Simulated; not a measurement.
## V_O-H (+2) in a 72-atom cell of SiO2 (P3_121)

Aim: the structure, spin and electronic states of V_O-H in SiO2 (P3_121) with charge +2. The model is a cell of 72 host atoms with 1 O taken out and 1 H put in.

Program: an electronic-structure code. Level of theory: plane-wave PAW DFT, r2SCAN; relaxation and single points of a defect supercell at fixed charge in a uniform background. Results are calculated unless marked as measured.

## (1) The structure

The cell holds 72 atoms: 24 Si, 47 O and 1 H. Its edges and angles: a = 9.842 Å, b = 9.842 Å, c = 10.833 Å, α = 90.0°, β = 90.0°, γ = 120.0°. It derives from SiO2 (space group P3_121). Nearest the centre at fractional (0.293, 0.428, 0.559): H72 at 0.09 Å, Si10 at 1.61 Å, Si29 at 1.62 Å, O15 at 2.62 Å, O33 at 2.62 Å, O9 at 2.62 Å, O34 at 2.64 Å, O4 at 2.65 Å. The cell carries charge +2.

The host's dielectric constants go in as inputs: (2.49, 2.49, 2.52) for the electrons alone, (4.64, 4.64, 4.86) with the ions, computed on the host (DFPT, PBEsol, on the r2SCAN cell), and a cell off the functional's own equilibrium shifts the ionic part.

The cell's shortest repeat is 9.8 Å.

Spin is on, and the cell's moment is fixed at 1 μB.

## (2) Relaxation, r2SCAN

Each atom starts 0.05 Å or so off its site in a random direction. Forces are taken at one point at (¼, ¼, ¼). The cell holds 2 electrons fewer than the neutral one, with a uniform background that keeps it neutral on the whole. The electron count is odd, so at least one spin is unpaired; this run locks the moment at 1 μB.

qp2_M1.relax/input.yaml reads:

```yaml
crystal:
  lattice:
    - [9.84220413, 0.0, 0.0]
    - [-4.92110207, 8.52359881, 0.0]
    - [0.0, 0.0, 10.83306953]
  atoms:
    - { symbol: Si, position: [0.26551436, 0.26551436, 0.0] }
    - { symbol: Si, position: [0.0, 0.23448564, 0.33333333] }
    - { symbol: Si, position: [0.23448564, 0.0, 0.16666667] }
    - { symbol: O, position: [0.13451903, 0.2066065, 0.39229212] }
    - { symbol: O, position: [0.2933935, 0.42791253, 0.05895878] }
    - { symbol: O, position: [0.07208747, 0.36548097, 0.22562545] }
    - { symbol: O, position: [0.2066065, 0.13451903, 0.10770788] }
    - { symbol: O, position: [0.36548097, 0.07208747, 0.27437455] }
    - { symbol: O, position: [0.42791253, 0.2933935, 0.44104122] }
    - { symbol: Si, position: [0.26551436, 0.26551436, 0.5] }
    - { symbol: Si, position: [0.0, 0.23448564, 0.83333333] }
    - { symbol: Si, position: [0.23448564, 0.0, 0.66666667] }
    - { symbol: O, position: [0.13451903, 0.2066065, 0.89229212] }
    - { symbol: O, position: [0.07208747, 0.36548097, 0.72562545] }
    - { symbol: O, position: [0.2066065, 0.13451903, 0.60770788] }
    - { symbol: O, position: [0.36548097, 0.07208747, 0.77437455] }
    - { symbol: O, position: [0.42791253, 0.2933935, 0.94104122] }
    - { symbol: Si, position: [0.26551436, 0.76551436, 0.0] }
    - { symbol: Si, position: [0.0, 0.73448564, 0.33333333] }
    - { symbol: Si, position: [0.23448564, 0.5, 0.16666667] }
    - { symbol: O, position: [0.13451903, 0.7066065, 0.39229212] }
    - { symbol: O, position: [0.2933935, 0.92791253, 0.05895878] }
    - { symbol: O, position: [0.07208747, 0.86548097, 0.22562545] }
    - { symbol: O, position: [0.2066065, 0.63451903, 0.10770788] }
    - { symbol: O, position: [0.36548097, 0.57208747, 0.27437455] }
    - { symbol: O, position: [0.42791253, 0.7933935, 0.44104122] }
    - { symbol: Si, position: [0.26551436, 0.76551436, 0.5] }
    - { symbol: Si, position: [0.0, 0.73448564, 0.83333333] }
    - { symbol: Si, position: [0.23448564, 0.5, 0.66666667] }
    - { symbol: O, position: [0.13451903, 0.7066065, 0.89229212] }
    - { symbol: O, position: [0.2933935, 0.92791253, 0.55895878] }
    - { symbol: O, position: [0.07208747, 0.86548097, 0.72562545] }
    - { symbol: O, position: [0.2066065, 0.63451903, 0.60770788] }
    - { symbol: O, position: [0.36548097, 0.57208747, 0.77437455] }
    - { symbol: O, position: [0.42791253, 0.7933935, 0.94104122] }
    - { symbol: Si, position: [0.76551436, 0.26551436, 0.0] }
    - { symbol: Si, position: [0.5, 0.23448564, 0.33333333] }
    - { symbol: Si, position: [0.73448564, 0.0, 0.16666667] }
    - { symbol: O, position: [0.63451903, 0.2066065, 0.39229212] }
    - { symbol: O, position: [0.7933935, 0.42791253, 0.05895878] }
    - { symbol: O, position: [0.57208747, 0.36548097, 0.22562545] }
    - { symbol: O, position: [0.7066065, 0.13451903, 0.10770788] }
    - { symbol: O, position: [0.86548097, 0.07208747, 0.27437455] }
    - { symbol: O, position: [0.92791253, 0.2933935, 0.44104122] }
    - { symbol: Si, position: [0.76551436, 0.26551436, 0.5] }
    - { symbol: Si, position: [0.5, 0.23448564, 0.83333333] }
    - { symbol: Si, position: [0.73448564, 0.0, 0.66666667] }
    - { symbol: O, position: [0.63451903, 0.2066065, 0.89229212] }
    - { symbol: O, position: [0.7933935, 0.42791253, 0.55895878] }
    - { symbol: O, position: [0.57208747, 0.36548097, 0.72562545] }
    - { symbol: O, position: [0.7066065, 0.13451903, 0.60770788] }
    - { symbol: O, position: [0.86548097, 0.07208747, 0.77437455] }
    - { symbol: O, position: [0.92791253, 0.2933935, 0.94104122] }
    - { symbol: Si, position: [0.76551436, 0.76551436, 0.0] }
    - { symbol: Si, position: [0.5, 0.73448564, 0.33333333] }
    - { symbol: Si, position: [0.73448564, 0.5, 0.16666667] }
    - { symbol: O, position: [0.63451903, 0.7066065, 0.39229212] }
    - { symbol: O, position: [0.7933935, 0.92791253, 0.05895878] }
    - { symbol: O, position: [0.57208747, 0.86548097, 0.22562545] }
    - { symbol: O, position: [0.7066065, 0.63451903, 0.10770788] }
    - { symbol: O, position: [0.86548097, 0.57208747, 0.27437455] }
    - { symbol: O, position: [0.92791253, 0.7933935, 0.44104122] }
    - { symbol: Si, position: [0.76551436, 0.76551436, 0.5] }
    - { symbol: Si, position: [0.5, 0.73448564, 0.83333333] }
    - { symbol: Si, position: [0.73448564, 0.5, 0.66666667] }
    - { symbol: O, position: [0.63451903, 0.7066065, 0.89229212] }
    - { symbol: O, position: [0.7933935, 0.92791253, 0.55895878] }
    - { symbol: O, position: [0.57208747, 0.86548097, 0.72562545] }
    - { symbol: O, position: [0.7066065, 0.63451903, 0.60770788] }
    - { symbol: O, position: [0.86548097, 0.57208747, 0.77437455] }
    - { symbol: O, position: [0.92791253, 0.7933935, 0.94104122] }
    - { symbol: H, position: [0.294817, 0.436772, 0.562337] }
  host:
    repeats: [2, 2, 2]
    atoms:
      - { symbol: Si, position: [0.53102872, 0.53102872, 0.0] }
      - { symbol: Si, position: [0.0, 0.46897128, 0.66666667] }
      # ... 7 more atoms of the perfect host
total_charge: 2
basis:
  ecutwfc: 500
  xc_grid: 2
hamiltonian:
  xc: r2scan
  pseudopotentials: { kind: paw, paw: { folder: soft_1 } }
kpoints:
  mp_grid: { grid: [1, 1, 1], shift: [0.25, 0.25, 0.25] }
magnetization:
  spin_polarized: true
  initial_magnetization: 1
  spin_locking: { lock_magnetization: hard }
scf:
  occupations: { method: fixed }
  max_iter: 80
output:
  forces: true
  charged_corrections:
    epsilon: [2.49, 2.49, 2.52]
    static_epsilon: [4.64, 4.64, 4.86]
    defect_position: [0.293394, 0.427913, 0.558959]
relax:
  f_tol: 0.02
  max_steps: 80
  random_displacement: { amplitude: 0.05, seed: 8145 }
checkpoint:
  write: "../qp2_M1.relax.run"
  compress: false
  write_wavefunctions: true
  write_every: 100000
```

Run with:

```
> dft run input.yaml --threads 8 --pin off --max-ram 15073MiB --backend cpu --events-out ev --progress --plain --runs-dir out
```

Numbers of over 12 decimals in the logs are rounded to 6 here.

Output:

```text
[... repeated set-up lines and file paths are left out, and long positions are rounded to six places ...]
Warning: This run holds its total moment fixed (magnetization.spin_locking.lock_magnetization: hard) and mixes its density by anderson or broyden (scf.mixing.algorithm, typed or taken by auto). [...]
Engine: dft, aarch64-unknown-linux-gnu
Pseudopotentials: kind: paw
Pseudopotential: Si, paw, valence charge 4, recommended cutoff 500 eV (meta_gga), soft_1/Si.paw
Pseudopotential: O, paw, valence charge 6, recommended cutoff 500 eV (meta_gga), soft_1/O.paw
Pseudopotential: H, paw, valence charge 1, recommended cutoff 500 eV (meta_gga), soft_1/H.paw
Functional definition: r2SCAN
  parameter k0 = 0.174
  parameter k1 = 0.065
  parameter a1 = 4.9479
  exchange = r2scan_x(k0 = k0, k1 = k1, a1 = a1)
  correlation = r2scan_c
Crystal: 72 atoms, lattice volume = 908.797 Å³
Basis set: ecut = 500 eV, 23025 PW (Γ), exchange–correlation on 144×144×160 points (8 copies of the dense FFT grid, shifted against one another)
Bands: 261, of which v1, the nominal top of the filled ones, is band 189 counted from 1 (188 counted from 0)
Symmetry: 1 space group operations
k-points: 1
Non-local potential: Si, projectors of the file, l = 0: 2, l = 1: 2, l = 2: 1
Non-local potential: O, projectors of the file, l = 0: 2, l = 1: 2, l = 2: 1
Non-local potential: H, projectors of the file, l = 0: 2, l = 1: 1
PAW form: soft (Blöchl's): semilocal exchange-correlation on the pseudo side does not see the compensation charge
PAW frozen core: Si, regenerated for the run's functional (the file was generated under x = pbe(κ = 0.804, μ = 0.219515), c = pbe(β = 0.066725))
PAW frozen core: O, regenerated for the run's functional (the file was generated under x = pbe(κ = 0.804, μ = 0.219515), c = pbe(β = 0.066725))
PAW one-centre angular grid: Si, 302 points (default); XC on 160 Gauss nodes
PAW one-centre angular grid: O, 302 points (default); XC on 160 Gauss nodes
PAW one-centre angular grid: H, 302 points (default); XC on 160 Gauss nodes
Initial density: superposition of atomic densities (chi_scale 0.1, normalization cell, long waves kept (reshape's long-wave potential 0.27 eV rms))
Starting moments: Σ|m| = 1 μB on 72 of 72 sites
Initial wavefunctions: pseudopotential atomic-orbital guess
Functional: x = r2scan, c = r2scan; τ floored in thin density (d = 2e-4 eV/Å³)
SCF iter   1: F=—  HF=-42205.590904 eV  |F-HF|=—  |Δ(HF+E_count)|=         —  Δρ=6.96e-2 (↑6.96e-2 ↓6.89e-2)  dr2=1.58e2  dr2_τ=4.22e0  dr2_m=1.42e-1  M=1.000 μB ∫|m|=1.024 μB  β_m=1.20  ethr=3.10e-3  ⟨swp⟩=5.0  Hψ=1712  notcnv=0  defer=140
preconditioner: auto → Resta (q_TF=auto, 2.356 Å⁻¹)  ε∞=2.6  [insulator: Δε(μ)=0.025 eV  Ē_g=19.145 eV  n_scr=212 (ndim 8)  ℏωp=23.9 eV  f_vac=0.003  ε∞_Penn≈2.6]
spin=Collinear: Resta preconditioning applied to the charge; magnetization (m = ρ↑ − ρ↓) channel mixes plain (no charge-response kernel on spin).
SCF iter   2: F=—  HF=-42172.479116 eV  |F-HF|=—  |Δ(HF+E_count)|=    3.31e1  Δρ=3.43e-2 (↑3.31e-2 ↓3.43e-2)  dr2=3.90e1  dr2_τ=4.90e-1  dr2_m=2.27e-1  M=1.000 μB ∫|m|=1.188 μB  β_m=1.20  ethr=3.10e-3  ⟨swp⟩=3.0  Hψ=929  notcnv=0  defer=140  κ⁻¹=1.0e0(r=1)
SCF iter   3: F=—  HF=-42169.205328 eV  |F-HF|=—  |Δ(HF+E_count)|=    3.27e0  Δρ=2.17e-2 (↑1.73e-2 ↓2.17e-2)  dr2=6.99e0  dr2_τ=1.64e-1  dr2_m=6.24e-1  M=1.000 μB ∫|m|=1.295 μB  β_m=1.20  ethr=3.10e-3  ⟨swp⟩=3.0  Hψ=773  notcnv=0  defer=140  κ⁻¹=1.5e-1(r=2)
SCF iter   4: F=—  HF=-42169.829169 eV  |F-HF|=—  |Δ(HF+E_count)|=   6.24e-1  Δρ=1.64e-2 (↑1.30e-2 ↓1.64e-2)  dr2=4.12e0  dr2_τ=8.84e-2  dr2_m=2.53e-1  M=1.000 μB ∫|m|=1.279 μB  β_m=1.20  ethr=1.85e-3  ⟨swp⟩=2.0  Hψ=691  notcnv=0  defer=141  κ⁻¹=5.3e-2(r=3)
SCF iter   5: F=—  HF=-42169.902617 eV  |F-HF|=—  |Δ(HF+E_count)|=   7.34e-2  Δρ=1.08e-2 (↑1.02e-2 ↓1.08e-2)  dr2=1.88e0  dr2_τ=4.12e-2  dr2_m=4.78e-2  M=1.000 μB ∫|m|=1.173 μB  β_m=1.20  ethr=1.09e-3  ⟨swp⟩=2.0  Hψ=389  notcnv=0  defer=140  κ⁻¹=1.3e-2(r=4)
SCF iter   6: F=—  HF=-42170.220500 eV  |F-HF|=—  |Δ(HF+E_count)|=   3.18e-1  Δρ=1.40e-2 (↑4.86e-3 ↓1.40e-2)  dr2=2.64e0  dr2_τ=5.47e-2  dr2_m=3.95e-1  M=1.000 μB ∫|m|=1.293 μB  β_m=1.20  ethr=5.00e-4  ⟨swp⟩=2.5  Hψ=758  notcnv=0  defer=141  κ⁻¹=1.1e-2(r=5)
SCF iter   7: F=—  HF=-42170.193348 eV  |F-HF|=—  |Δ(HF+E_count)|=   2.72e-2  Δρ=6.60e-3 (↑2.98e-3 ↓6.60e-3)  dr2=6.29e-1  dr2_τ=1.17e-2  dr2_m=7.66e-2  M=1.000 μB ∫|m|=1.188 μB  β_m=1.20  ethr=5.00e-4  ⟨swp⟩=2.0  Hψ=466  notcnv=0  defer=141  κ⁻¹=4.8e-3(r=6)
SCF iter   8: F=—  HF=-42170.301651 eV  |F-HF|=—  |Δ(HF+E_count)|=   1.08e-1  Δρ=1.13e-2 (↑1.19e-3 ↓1.13e-2)  dr2=1.94e0  dr2_τ=2.93e-2  dr2_m=2.56e-1  M=1.000 μB ∫|m|=1.284 μB  β_m=1.20  ethr=1.67e-4  ⟨swp⟩=2.0  Hψ=608  notcnv=0  defer=141  κ⁻¹=1.2e-3(r=7)
SCF iter   9: F=—  HF=-42170.242294 eV  |F-HF|=—  |Δ(HF+E_count)|=   5.94e-2  Δρ=4.71e-3 (↑7.74e-4 ↓4.71e-3)  dr2=2.66e-1  dr2_τ=5.13e-3  dr2_m=4.69e-2  M=1.000 μB ∫|m|=1.197 μB  β_m=1.20  ethr=1.67e-4  ⟨swp⟩=2.0  Hψ=388  notcnv=0  defer=138  κ⁻¹=7.3e-4(r=8)
[...]
relax step  10: F+E_penalty+E_count = -42173.65591433 eV  Δ(F+E_penalty+E_count) = +9.111e-5 eV  max|allowed force component| = 4.376e-2 eV/Å  Δτ_max = 0.0285 Å  (16 SCF iters, rejected (line search))
[...]
relax step  11: F+E_penalty+E_count = -42173.65697734 eV  Δ(F+E_penalty+E_count) = -9.719e-4 eV  max|allowed force component| = 1.342e-2 eV/Å  Δτ_max = 0.0135 Å  (15 SCF iters, accepted)
NSCF: frozen V_eff on 1 k-points
the band table was solved once a step of the walk had ended and its energy, with any forces and stress, was formed, with the checks that follow a solve (2838 applications of the Hamiltonian). They found nothing against the state; [...]
iter 1 solved again at ethr=1.00e-12 eV; its pass at ethr=3.10e-3 eV (dr2=3.65e-9 eV) is discarded
SCF iter   1: F=—  HF=-42173.656977 eV  |F-HF|=—  |Δ(HF+E_count)|=         —  Δρ=4.92e-7 (↑2.64e-7 ↓4.92e-7)  dr2=3.69e-9  dr2_τ=8.00e-11  dr2_m=3.48e-10  M=1.000 μB ∫|m|=1.173 μB  β_m=1.20  ethr=1.00e-12  ⟨swp⟩=2.0  Hψ=1828  notcnv=0
SCF iter   2: F=-42173.656977 eV  HF=-42173.656977 eV  |F-HF|=7.06e-10  |Δ(HF+E_count)|=  3.78e-10  Δρ=2.13e-7 (↑2.13e-7 ↓2.08e-7)  dr2=1.21e-9  dr2_τ=2.65e-11  dr2_m=3.69e-11  M=1.000 μB ∫|m|=1.173 μB  ethr=1.00e-12  ⟨swp⟩=2.0  Hψ=903  notcnv=0
SCF 12 converged in 2 iterations: F = -42173.656977 eV  dr2 = 1.21e-9
NSCF: frozen V_eff on 1 k-points
the band table was solved once a step of the walk had ended and its energy, with any forces and stress, was formed, with the checks that follow a solve (1849 applications of the Hamiltonian). They found nothing against the state; [...]
SCF converged after 2 iterations
Stability not checked: this state was not tested for a lower state beside it, because the mixer in use, unlike msr1, does not test its closes by its own steps (another_mixer; see scf.mixing.algorithm and scf.lower_state_search)
Magnetization: 1.0000 μB (189.0000 up, 188.0000 down)
Absolute magnetization: 1.1733 μB (∫|ρ↑−ρ↓|, with the PAW one-centre terms)
Spin contamination: 0.0007 ħ² per cell (⟨S²⟩ above its minimum at these occupations)
Per-site moments (μB) at R_I (Å): [(-0.000281546, 0.665253), (-0.000382458, 0.663181), (-0.000547728, 0.663648), [... 69 left out ...]
Free energy (F): -42173.656977 eV
Harris-Foulkes:  -42173.656977 eV  (|F-HF|=7.06e-10)
Internal energy: -42173.656977 eV  (E = F + TS)
E sigma→0 (E₀):  -42173.656977 eV
Fermi energy:    1.916757 (↑ 1.859234, ↓ 1.916757) eV
--- Per-component energies (eV) ---
  E_band       = -1954.146779
  E_kinetic    = 9207.100041
  E_local      = -23232.681880  (includes V_loc(G=0)·N_el)
  E_nonlocal   = 2934.469652
  E_hartree    = 8538.707796
  E_xc         = -4637.452414
  E_vxc        = -6102.534643  (∫ρ·V_xc dr)
  E_paw        = -20235.297600  (= ΣΔE_a)
  E_vpaw       = -2219.863500  (= ΣTr[D̂ρ^β])
  E_aug_tail   = 0.013318  (compensation charges beyond the density's cutoff)
  E_vtau       = 381.934700  (kinetic-family band-sum trace: ∫τ·v_τ [+ j·A + Jᵃ·Aᵃ] dr)
  E_ewald      = -14745.180263
  E_core_change = -3.335627  (= ΣΔE_core)
  E_smearing   = -0.000000  (= −TS)
  E_closure    = 0.000000  (closes the sum)
  E_deformation_potential = 23.551712  (in the stress; not in F)
  Σ components = -42173.656977   (vs F -42173.656977, Δ=0.00e0)
--- Forces (eV/Å), atoms counted from 1 ---
  atom   1  Si     0.00140306     0.00543534     0.00378567
  atom   2  Si     0.00168832    -0.00637034     0.00273357
  [... 1 atom left out ...]
  atom   4  O      0.00165909     0.00491352     0.00271164
  [... 4 atoms left out ...]
  atom   9  O      0.00688415     0.00387940    -0.00610486
  atom  10  Si    -0.00371776     0.00362117    -0.00023331
  [... 3 atoms left out ...]
  atom  14  O     -0.00274683    -0.00268518     0.00467378
  atom  15  O      0.00145437    -0.00872887     0.00114500
  [... 9 atoms left out ...]
  atom  25  O      0.00116642    -0.00338295    -0.00109831
  [... 3 atoms left out ...]
  atom  29  Si     0.01101873     0.00045076    -0.00964390
  [... 3 atoms left out ...]
  atom  33  O      0.00131002    -0.00228179    -0.01340627
  atom  34  O     -0.00174600    -0.00189938     0.00253408
  [... 37 atoms left out ...]
  atom  72  H     -0.00022880    -0.00836171     0.00350854
  max |Σ_I F_I| component: 2.09e-3 eV/Å
--- Charged-cell corrections in eV (Makov–Payne, q = +2.000 e, ε = [4.640, 4.640, 4.860]) ---
  F (periodic)     = -42173.656977  (uncorrected; the corrections below are reported, never added to it)
  E_corr1          = +1.791898  (monopole, q²α_M/2ε̄L, of the cell on which ε is isotropic)
  F Makov-Payne    = -42171.865079  (F + E_corr1; no measured alignment; for a localised charge, not one spread in a band: unchecked)
  no potential alignment in this run, which stands beside a crystal: run the host's input off dft write-host-input, and read the two finished runs by dft place-levels (neither reads a slab, a wire or a sheet, whose cell leaves a vacuum)
--- Band table (eV) ---
  k-point 0 ↑: bands = ["-18.3425", "-18.2205", "-18.1483", "-18.0918", [... 253 left out ...] "14.7831", "14.8526", "14.8895", "14.9544"]
  k-point 0 ↓: bands = ["-18.3249", "-18.2062", "-18.1115", "-18.0618", [... 253 left out ...] "14.7922", "14.8609", "14.8997", "14.9646"]
--- Relaxed structure (11 steps of the walk, 9 accepted, 0 SCFs on fresh bases) ---
  F+E_penalty+E_count = -42173.65697734 eV   max|allowed force component| = 1.342e-2 eV/Å
  atoms:
    - { symbol: Si, position: [0.265267, 0.267339, 0.001633] }
    - { symbol: Si, position: [-0.004867, 0.239828, 0.332485] }
    [... 1 atom left out ...]
    - { symbol: O, position: [0.131252, 0.218142, 0.398957] }
    [... 4 atoms left out ...]
    - { symbol: O, position: [0.427727, 0.302100, 0.440534] }
    - { symbol: Si, position: [0.261970, 0.255614, 0.499131] }
    [... 3 atoms left out ...]
    - { symbol: O, position: [0.071655, 0.355293, 0.719927] }
    - { symbol: O, position: [0.208546, 0.134206, 0.610089] }
    [... 9 atoms left out ...]
    - { symbol: O, position: [0.362844, 0.573613, 0.276434] }
    [... 3 atoms left out ...]
    - { symbol: Si, position: [0.230676, 0.499599, 0.673579] }
    [... 3 atoms left out ...]
    - { symbol: O, position: [0.210215, 0.621335, 0.592812] }
    - { symbol: O, position: [0.369441, 0.568755, 0.771001] }
    [... 37 atoms left out ...]
    - { symbol: H, position: [0.291066, 0.415081, 0.568496] }
```

It took 4.5 min on 8 threads of Arm Neoverse V2, shared host; peak memory 3.6 GiB.

Step by step:

| step | energy less that of the first step (eV) | largest force component (eV/Å) |
| --- | --- | --- |
| 1 | 0.0000 | 4.7152 |
| 2 | -1.8981 | 2.8658 |
| 3 | -3.2865 | 1.0374 |
| 4 | -3.3985 | 0.1939 |
| 5 | -3.4087 | 0.1396 |
| 6 | -3.4150 | 0.0783 |
| 7 | -3.4164 | 0.0330 |
| 8 | -3.4163 | 0.0434 |
| 9 | -3.4164 | 0.0330 |
| 10 | -3.4163 | 0.0438 |
| 11 | -3.4174 | 0.0134 |

Relaxation steps 8, 10 were tried and not accepted.

The atoms that moved most (Å, from the sites as typed, ahead of the random displacement, the mean shift of all atoms taken out):

| atom | dx | dy | dz | length |
| --- | --- | --- | --- | --- |
| O33 | 0.109 | -0.119 | -0.157 | 0.225 |
| H72 | 0.079 | -0.191 | 0.071 | 0.218 |
| O4 | -0.080 | 0.092 | 0.076 | 0.144 |
| O14 | 0.055 | -0.093 | -0.058 | 0.122 |
| O31 | 0.019 | -0.067 | 0.071 | 0.099 |
| Si10 | 0.023 | -0.091 | -0.005 | 0.094 |
| Si29 | -0.027 | -0.010 | 0.079 | 0.084 |
| O34 | 0.064 | -0.035 | -0.033 | 0.080 |

The largest force component ends at 0.0134 eV/Å, within the tolerance of 0.02 eV/Å. The energy fell by 3.42 eV, counted from the randomly displaced start.

The atoms nearest to the centre after the run:

| atom | distance (Å) |
| --- | --- |
| H72 | 0.156 |
| Si29 | 1.690 |
| Si10 | 1.693 |
| O33 | 2.447 |
| O4 | 2.553 |
| O9 | 2.562 |
| O34 | 2.592 |
| O14 | 2.599 |
| O15 | 2.636 |

Neighbours of the added atoms: H72: Si10 1.63, Si29 1.68, O15 2.50 Å.

(Part 1 of 2 ends here.)

[Logs are printed without paths, hosts, clocks, repeated set-up lines and the standing remarks that a program may print on its own settings, such as how far it seeks lower states.]

[Hosts, paths, dates, database ids (printed as entryN), source tags and the programs' standing remarks are cut or masked in the printed files.]

[A defect's name tells the site on which it was built; relaxed atoms can leave that site.]

[For some hosts the program warned that the k-mesh of the response run may be too coarse for force constants and the static dielectric constant; such warnings are not shown here.]
